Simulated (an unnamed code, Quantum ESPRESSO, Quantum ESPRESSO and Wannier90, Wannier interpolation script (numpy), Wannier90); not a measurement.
# ZrRh: intrinsic spin Hall effect

How well does ZrRh turn a charge current into a spin current?

Main program and level: Quantum ESPRESSO and Wannier90; PBE, plane waves, spinors with spin–orbit coupling; Wannier interpolation.

This is a report of a sequence of runs, with most program output left out.

### Step 1. The structure

It takes space group Pm-3m (No. 221, cubic). The conventional cell has a = 3.255 Å, b = 3.255 Å, c = 3.255 Å, α = 90.00°, β = 90.00°, γ = 90.00°. Zr has 8 Rh at 2.82 Å nearest. Rh has 8 Zr at 2.82 Å nearest. Farther neighbours are not listed.

Structure file:

```cif
data_structure
_symmetry_space_group_name_H-M 'P 1'
_symmetry_Int_Tables_number 1
_cell_length_a 3.2550
_cell_length_b 3.2550
_cell_length_c 3.2550
_cell_angle_alpha 90.000
_cell_angle_beta 90.000
_cell_angle_gamma 90.000
_cell_volume 34.49
loop_
_atom_site_label
_atom_site_type_symbol
_atom_site_fract_x
_atom_site_fract_y
_atom_site_fract_z
_atom_site_occupancy
Zr1 Zr 0.50000 0.50000 0.50000 1
Rh2 Rh 0.00000 0.00000 0.00000 1
```

The cell is taken from the Crystallography Open Database. 

### Step 2. Self-consistent run

A spin Hall current needs spin–orbit coupling here, so the states are spinors from the start. The run fixes the density and the energy scale for the windows of the Wannier step.

scf.in

```
&control
  calculation = 'scf', prefix = 'w', outdir = './tmp', pseudo_dir = './pseudo'
/
&system
  ibrav = 0, nat = 2, ntyp = 2
  ecutwfc = 75
  occupations = 'smearing', smearing = 'fd', degauss = 0.003675
  nbnd = 55
  noncolin = .true., lspinorb = .true.
/
&electrons
  conv_thr = 1e-09, mixing_beta = 0.4, mixing_mode = 'plain', electron_maxstep = 100
/
CELL_PARAMETERS angstrom
 3.25500000 0.00000000 0.00000000
 0.00000000 3.25500000 0.00000000
 0.00000000 0.00000000 3.25500000
ATOMIC_SPECIES
 Zr 1.0 Zr.upf
 Rh 1.0 Rh.upf
ATOMIC_POSITIONS crystal
 Zr 0.50000000 0.50000000 0.50000000
 Rh 0.00000000 0.00000000 0.00000000
K_POINTS automatic
 7 7 7 0 0 0
```

Command:

```
$ OMP_NUM_THREADS=1 mpirun -n 2 pw.x -nk 2 -in scf.in > scf.out
```

The job ended after 37 s (2 MPI ranks of Arm Neoverse V2, shared host; 74 s of CPU time).

Read from the output:

```yaml
fermi_energy: 19.08 eV
```

The run, held to time reversal, converged; its Fermi energy lies at 19.08 eV on this program's zero.

### Step 3. States along a path

A path that lies mostly off the mesh serves as the test of the interpolation.

bands.in

```
&control
  calculation = 'bands', prefix = 'w', outdir = './tmp', pseudo_dir = './pseudo', verbosity = 'low'
/
&system
  ibrav = 0, nat = 2, ntyp = 2
  ecutwfc = 75
  occupations = 'smearing', smearing = 'fd', degauss = 0.003675
  nbnd = 55
  noncolin = .true., lspinorb = .true.
/
&electrons
  conv_thr = 1e-09, mixing_beta = 0.4, mixing_mode = 'plain', electron_maxstep = 100, diago_full_acc = .true.
/
CELL_PARAMETERS angstrom
 3.25500000 0.00000000 0.00000000
 0.00000000 3.25500000 0.00000000
 0.00000000 0.00000000 3.25500000
ATOMIC_SPECIES
 Zr 1.0 Zr.upf
 Rh 1.0 Rh.upf
ATOMIC_POSITIONS crystal
 Zr 0.50000000 0.50000000 0.50000000
 Rh 0.00000000 0.00000000 0.00000000
K_POINTS crystal_b
6
 0.00000000 0.00000000 0.00000000 10
 0.00000000 0.50000000 0.00000000 10
 0.50000000 0.50000000 0.00000000 10
 0.00000000 0.00000000 0.00000000 10
 0.50000000 0.50000000 0.50000000 10
 0.00000000 0.50000000 0.00000000 10
```

Command:

```
$ OMP_NUM_THREADS=1 mpirun -n 2 pw.x -nk 2 -in bands.in > bands.out
```

The job ended after 64 s (2 MPI ranks; 2.1 min of CPU time).

### Step 4. States on the Wannier mesh

This interface needs every point of a uniform mesh, without symmetry, and many empty states for the outer window.

nscf.in

```
&control
  calculation = 'nscf', prefix = 'w', outdir = './tmp', pseudo_dir = './pseudo', verbosity = 'low'
/
&system
  ibrav = 0, nat = 2, ntyp = 2
  ecutwfc = 75
  occupations = 'smearing', smearing = 'fd', degauss = 0.003675
  nbnd = 90
  noncolin = .true., lspinorb = .true.
  nosym = .true., noinv = .true.
/
&electrons
  conv_thr = 1e-09, mixing_beta = 0.4, mixing_mode = 'plain', electron_maxstep = 100, diago_full_acc = .true.
/
CELL_PARAMETERS angstrom
 3.25500000 0.00000000 0.00000000
 0.00000000 3.25500000 0.00000000
 0.00000000 0.00000000 3.25500000
ATOMIC_SPECIES
 Zr 1.0 Zr.upf
 Rh 1.0 Rh.upf
ATOMIC_POSITIONS crystal
 Zr 0.50000000 0.50000000 0.50000000
 Rh 0.00000000 0.00000000 0.00000000
K_POINTS crystal
64
 0.0000000000 0.0000000000 0.0000000000 0.01562500
 0.0000000000 0.0000000000 0.2500000000 0.01562500
 0.0000000000 0.0000000000 0.5000000000 0.01562500
 ... (the rest of the uniform mesh)
```

Command:

```
$ OMP_NUM_THREADS=1 mpirun -n 2 pw.x -nk 2 -in nscf.in > nscf.out
```

It took 2.7 min on 2 MPI ranks.

### Step 5. The interface to Wannier90

Overlaps between neighbouring points give spreads and the position operator; the spin matrices serve the spin current.

pw2wan.in

```
&inputpp
  outdir = './tmp', prefix = 'w', seedname = 'w'
  write_mmn = .true., write_amn = .true., write_spn = .true., spn_formatted = .true.
/
```

Command:

```
$ OMP_NUM_THREADS=1 mpirun -n 2 pw2wannier90.x -in pw2wan.in > pw2wannier90.out
```

Elapsed: 37 s, on 2 MPI ranks; 74 s of CPU time.

### Step 6. Wannier90

The subspace is chosen for smoothness across the zone with the frozen states kept; with no localisation steps the functions are the projections of the trial orbitals on that subspace.

w.win

```
num_wann = 36
num_bands = 74
exclude_bands = 1-16
dis_win_max = 57.57
dis_froz_max = 22.08
dis_num_iter = 40
dis_conv_tol = 1e-7
dis_mix_ratio = 0.8
num_iter = 0
conv_tol = 1e-6
conv_window = 4
num_print_cycles = 50
guiding_centres = true
spinors = true
spn_formatted = true
write_u_matrices = true
begin projections
f=0.500000,0.500000,0.500000:s;p;d
f=0.000000,0.000000,0.000000:s;p;d
end projections
begin unit_cell_cart
ang
 3.25500000 0.00000000 0.00000000
 0.00000000 3.25500000 0.00000000
 0.00000000 0.00000000 3.25500000
end unit_cell_cart
begin atoms_frac
Zr 0.50000000 0.50000000 0.50000000
Rh 0.00000000 0.00000000 0.00000000
end atoms_frac
mp_grid = 4 4 4
begin kpoints
 0.0000000000 0.0000000000 0.0000000000
 0.0000000000 0.0000000000 0.2500000000
 0.0000000000 0.0000000000 0.5000000000
 ... (the rest of the uniform mesh)
end kpoints
```

Command:

```
$ OMP_NUM_THREADS=1 mpirun -n 2 wannier90.x w > wannier90.out
```

Wannier90's subspace iteration was stopped at its cap, which is common practice; the check of the interpolation is the first test of the model.

Read from the output:

| Property | Result |
| --- | --- |
| gauge-invariant spread | 32.86 Å² |
| diagonal spread | 2.14e-4 Å² |
| off-diagonal spread | 22.80 Å² |
| total spread | 55.66 Å² |

### Step 7. Check of the interpolation

Before any sum the model is held against the path.

w.win

```
(the same file with)
geninterp = true
```

Command:

```
$ OMP_NUM_THREADS=1 postw90.x w > geninterp.out
```

Wannier model against the run's bands. The electronic bands at the labelled points (eV, zero at the Fermi level; # counts the bands kept):

```tsv
point	#11	#12	#13	#14	#15	#16	#17	#18
Γ	-2.30	-2.30	1.09	1.09	1.09	1.09	4.29	4.29
halfway	-2.16	-2.16	0.04	0.04	1.31	1.31	2.04	2.04
X	-1.88	-1.88	-1.30	-1.30	0.22	0.22	0.74	0.74
halfway	-1.17	-1.17	-0.42	-0.42	0.41	0.41	1.87	1.87
M	-0.29	-0.29	1.20	1.20	1.20	1.20	1.76	1.76
halfway	-2.27	-2.27	0.63	0.63	0.75	0.75	1.27	1.27
Γ	-2.30	-2.30	1.09	1.09	1.09	1.09	4.29	4.29
halfway	-3.15	-3.15	1.08	1.08	1.09	1.09	2.16	2.16
R	-2.21	-2.21	-1.01	-1.01	-1.01	-1.01	4.90	4.90
halfway	-1.38	-1.38	-0.42	-0.42	0.53	0.53	1.58	1.58
X	-1.88	-1.88	-1.30	-1.30	0.22	0.22	0.74	0.74
```

The same for DFT:

```tsv
point	#11	#12	#13	#14	#15	#16	#17	#18
Γ	-2.30	-2.30	1.09	1.09	1.09	1.09	4.24	4.24
X	-1.88	-1.88	-1.30	-1.30	0.22	0.22	0.74	0.74
M	-0.29	-0.29	1.20	1.20	1.20	1.20	1.76	1.76
Γ	-2.30	-2.30	1.09	1.09	1.09	1.09	4.24	4.24
R	-2.21	-2.21	-1.01	-1.01	-1.01	-1.01	4.90	4.90
X	-1.88	-1.88	-1.30	-1.30	0.22	0.22	0.74	0.74
```

Numbers from this step:

| Property | Result |
| --- | --- |
| miss along the path near the Fermi energy, r.m.s. | 0.0218 eV |
| miss along the path near the Fermi energy, largest | 0.0969 eV |

### Step 8. Berry-phase sums

The spin Berry curvature peaks sharply where spin–orbit coupling splits states near the Fermi energy, so the sum is repeated on finer meshes, and a temperature smooths the occupation step.

A script takes Wannier90's subspace and gauge as they are, with no iterations of its own, and reads the exact spin matrices. Pairs of states closer than 0.02 eV are damped in the spin and orbital sums (the key broadening serves the optics alone). Meshes are rounded to multiples of the Wannier mesh, and the results are averaged over the point group, which imposes its zeros and equalities. The key l_leaves_out drops the listed p shells from the orbital operator. 

berry.in

```
seed = w
model = wannier90
reduce_mesh = true
fermi_energy = 19.08474
temperature = 300
threads = 2
electrons = 13
meshes = 24 24 24  52 52 52  76 76 76
outer_window = 11.82 57.57
frozen_window = 11.82 22.08
l_leaves_out = 2 5  # p shells of the metals
broadening = 0.2
```

Command:

```
$ python berry.py berry.in
```

Run time: 45 s. Hardware: 2 threads; peak memory 0.34 GiB; 87 s of CPU time.

Counting electrons on the dense mesh moves the Fermi energy by +22 meV from the typed one; the mesh and smearing of the self-consistent run and the miss of the model all enter. All sums of the script use the moved value.

The model follows the run's bands within 1.5 eV of the Fermi energy to 22 meV r.m.s. and 97 meV at worst, inside the 50 and 400 meV that were set as limits.

On the meshes from coarse to fine the spin Hall component z:xy at 300 K reads 411, 401 and 399 (hbar/e) S/cm. The last step changes it by under 1 %, so at the Fermi energy the sum has settled for this model.

T = 300 K, mesh [76, 76, 76]. Spin Hall conductivity, z:xy = x:yz = y:zx against shift of the Fermi energy, zero at the neutral filling:

```tsv
shift of the Fermi energy (eV)	spin Hall conductivity, z:xy = x:yz = y:zx ((hbar/e) S/cm)
-1.50	121
-1.35	122
-1.20	143
-1.05	197
-0.95	178
-0.80	194
-0.65	386
-0.50	1153
-0.35	541
-0.20	497
-0.05	401
0.00	399
0.05	386
0.20	322
0.35	249
0.50	83.1
0.65	-11.1
0.80	125
0.95	338
1.05	303
1.20	364
1.35	-103
1.50	-163
```

Lorentzian half width 0.2 eV; sound only where both levels lie in the frozen window. Interband conductivity, Re xx = Re yy = Re zz against photon energy:

```tsv
photon energy (eV)	interband conductivity, Re xx = Re yy = Re zz (S/cm)
0.000	2257
0.200	2415
0.400	2325
0.600	2581
0.800	2971
1.000	3080
1.200	2908
1.400	2765
1.600	2648
1.800	2680
2.000	2876
2.200	3164
2.400	3464
2.600	3976
2.800	4813
3.000	5814
3.200	6848
3.400	7843
3.600	8999
3.800	9833
4.000	9581
4.200	9024
4.400	8616
4.600	8534
4.800	8080
5.000	7672
5.200	7708
5.400	8054
5.600	8340
5.800	8372
6.000	7947
```

### Step 9. Spin Hall conductivity by postw90

postw90 gives one component by its own formula, as a check of size and sign.

w.win

```
(the same file with)
berry = true
berry_task = shc
shc_method = qiao
berry_kmesh = 12 12 12
shc_alpha = 1
shc_beta = 2
shc_gamma = 3
kubo_adpt_smr = false
kubo_smr_fixed_en_width = 0.05
fermi_energy_min = 18.0847
fermi_energy_max = 20.0847
fermi_energy_step = 0.1
```

Command:

```
$ OMP_NUM_THREADS=1 mpirun -n 2 postw90.x w > shc.out
```

T = 0 K, mesh [12, 12, 12]. Spin Hall conductivity, z:xy against shift of the Fermi energy, zero at the Fermi energy typed for the model:

```tsv
shift of the Fermi energy (eV)	spin Hall conductivity, z:xy ((hbar/e) S/cm)
-1.000	457
-0.900	547
-0.800	636
-0.700	349
-0.600	-154
-0.500	276
-0.400	3741
-0.300	1234
-0.200	866
-0.100	249
0.000	-162
0.100	242
0.200	212
0.300	348
0.400	329
0.500	143
0.600	135
0.700	-24.6
0.800	118
0.900	159
1.000	1568
```

The scan is centred on the Fermi energy typed for the model. At zero temperature and on this coarse mesh it is a rough check: at zero shift it gives -162, and the dense sum at 300 K gave 399 for this component, at a Fermi energy moved by +22 meV. The two also damp close pairs of states differently (0.05 and 0.02 eV), which matters where spin–orbit splittings are that small.

### Step 10. By hand

The volume an atom is 17.24 Å³, and its cube root, d = 2.58 Å, serves as a length scale. One conductance quantum over that length gives (e²/h)/d = 3.874×10⁻⁵ S / 2.58×10⁻⁸ cm = 1502 S/cm. The computed 399 (ħ/e) × S/cm is 0.27 of that. For a sample with a resistivity of 50 μΩ cm (σ = 2×10⁴ S/cm, a value assumed for the example) the spin Hall angle, θ = (2e/ħ) σ_s/σ, would be 2 × 399/20000 = 4.0 %; authors who leave out the factor 2 quote half of that.

### Step 11. Results

```
spin Hall conductivity z:xy (spin:current,field) at 300 K : 399 (hbar/e) S/cm
Wannier functions                                         : 36, miss along the path 22 meV r.m.s. near the Fermi energy
```

What this shows: The spin Hall conductivity z:xy is 399 (hbar/e) S/cm. Within ±1.0 eV this spin Hall component is largest in size, about 1153, with the Fermi energy shifted by -0.50 eV; away from zero shift the mesh wasn't checked. Along the transition series the intrinsic spin Hall conductivity tends to be negative up to about seven s and d electrons an atom and positive beyond, following the sign of L·S. This crystal has 6.5, near the change of sign. Only the intrinsic part is computed; wherever there are carriers, scattering adds side-jump and skew parts of either sign.

[Logs and program files are shortened in this print: banners, set-up blocks, solver, clock and traceback lines can be left out without a mark of their own.]

[Logs are printed without paths, hosts, clocks, repeated set-up lines and the standing remarks that a program may print on its own settings, such as how far it seeks lower states.]

[Hosts, paths, dates, database ids (printed as entryN), source tags and the programs' standing remarks are cut or masked in the printed files.]

[Where a cell is said to come from a database of computed structures, the database is the Materials Project.]

[Lattice constants of own cells that a recipe calls measured were typed without a cited source.]

[This study's Quantum ESPRESSO runs used version 7.5.]
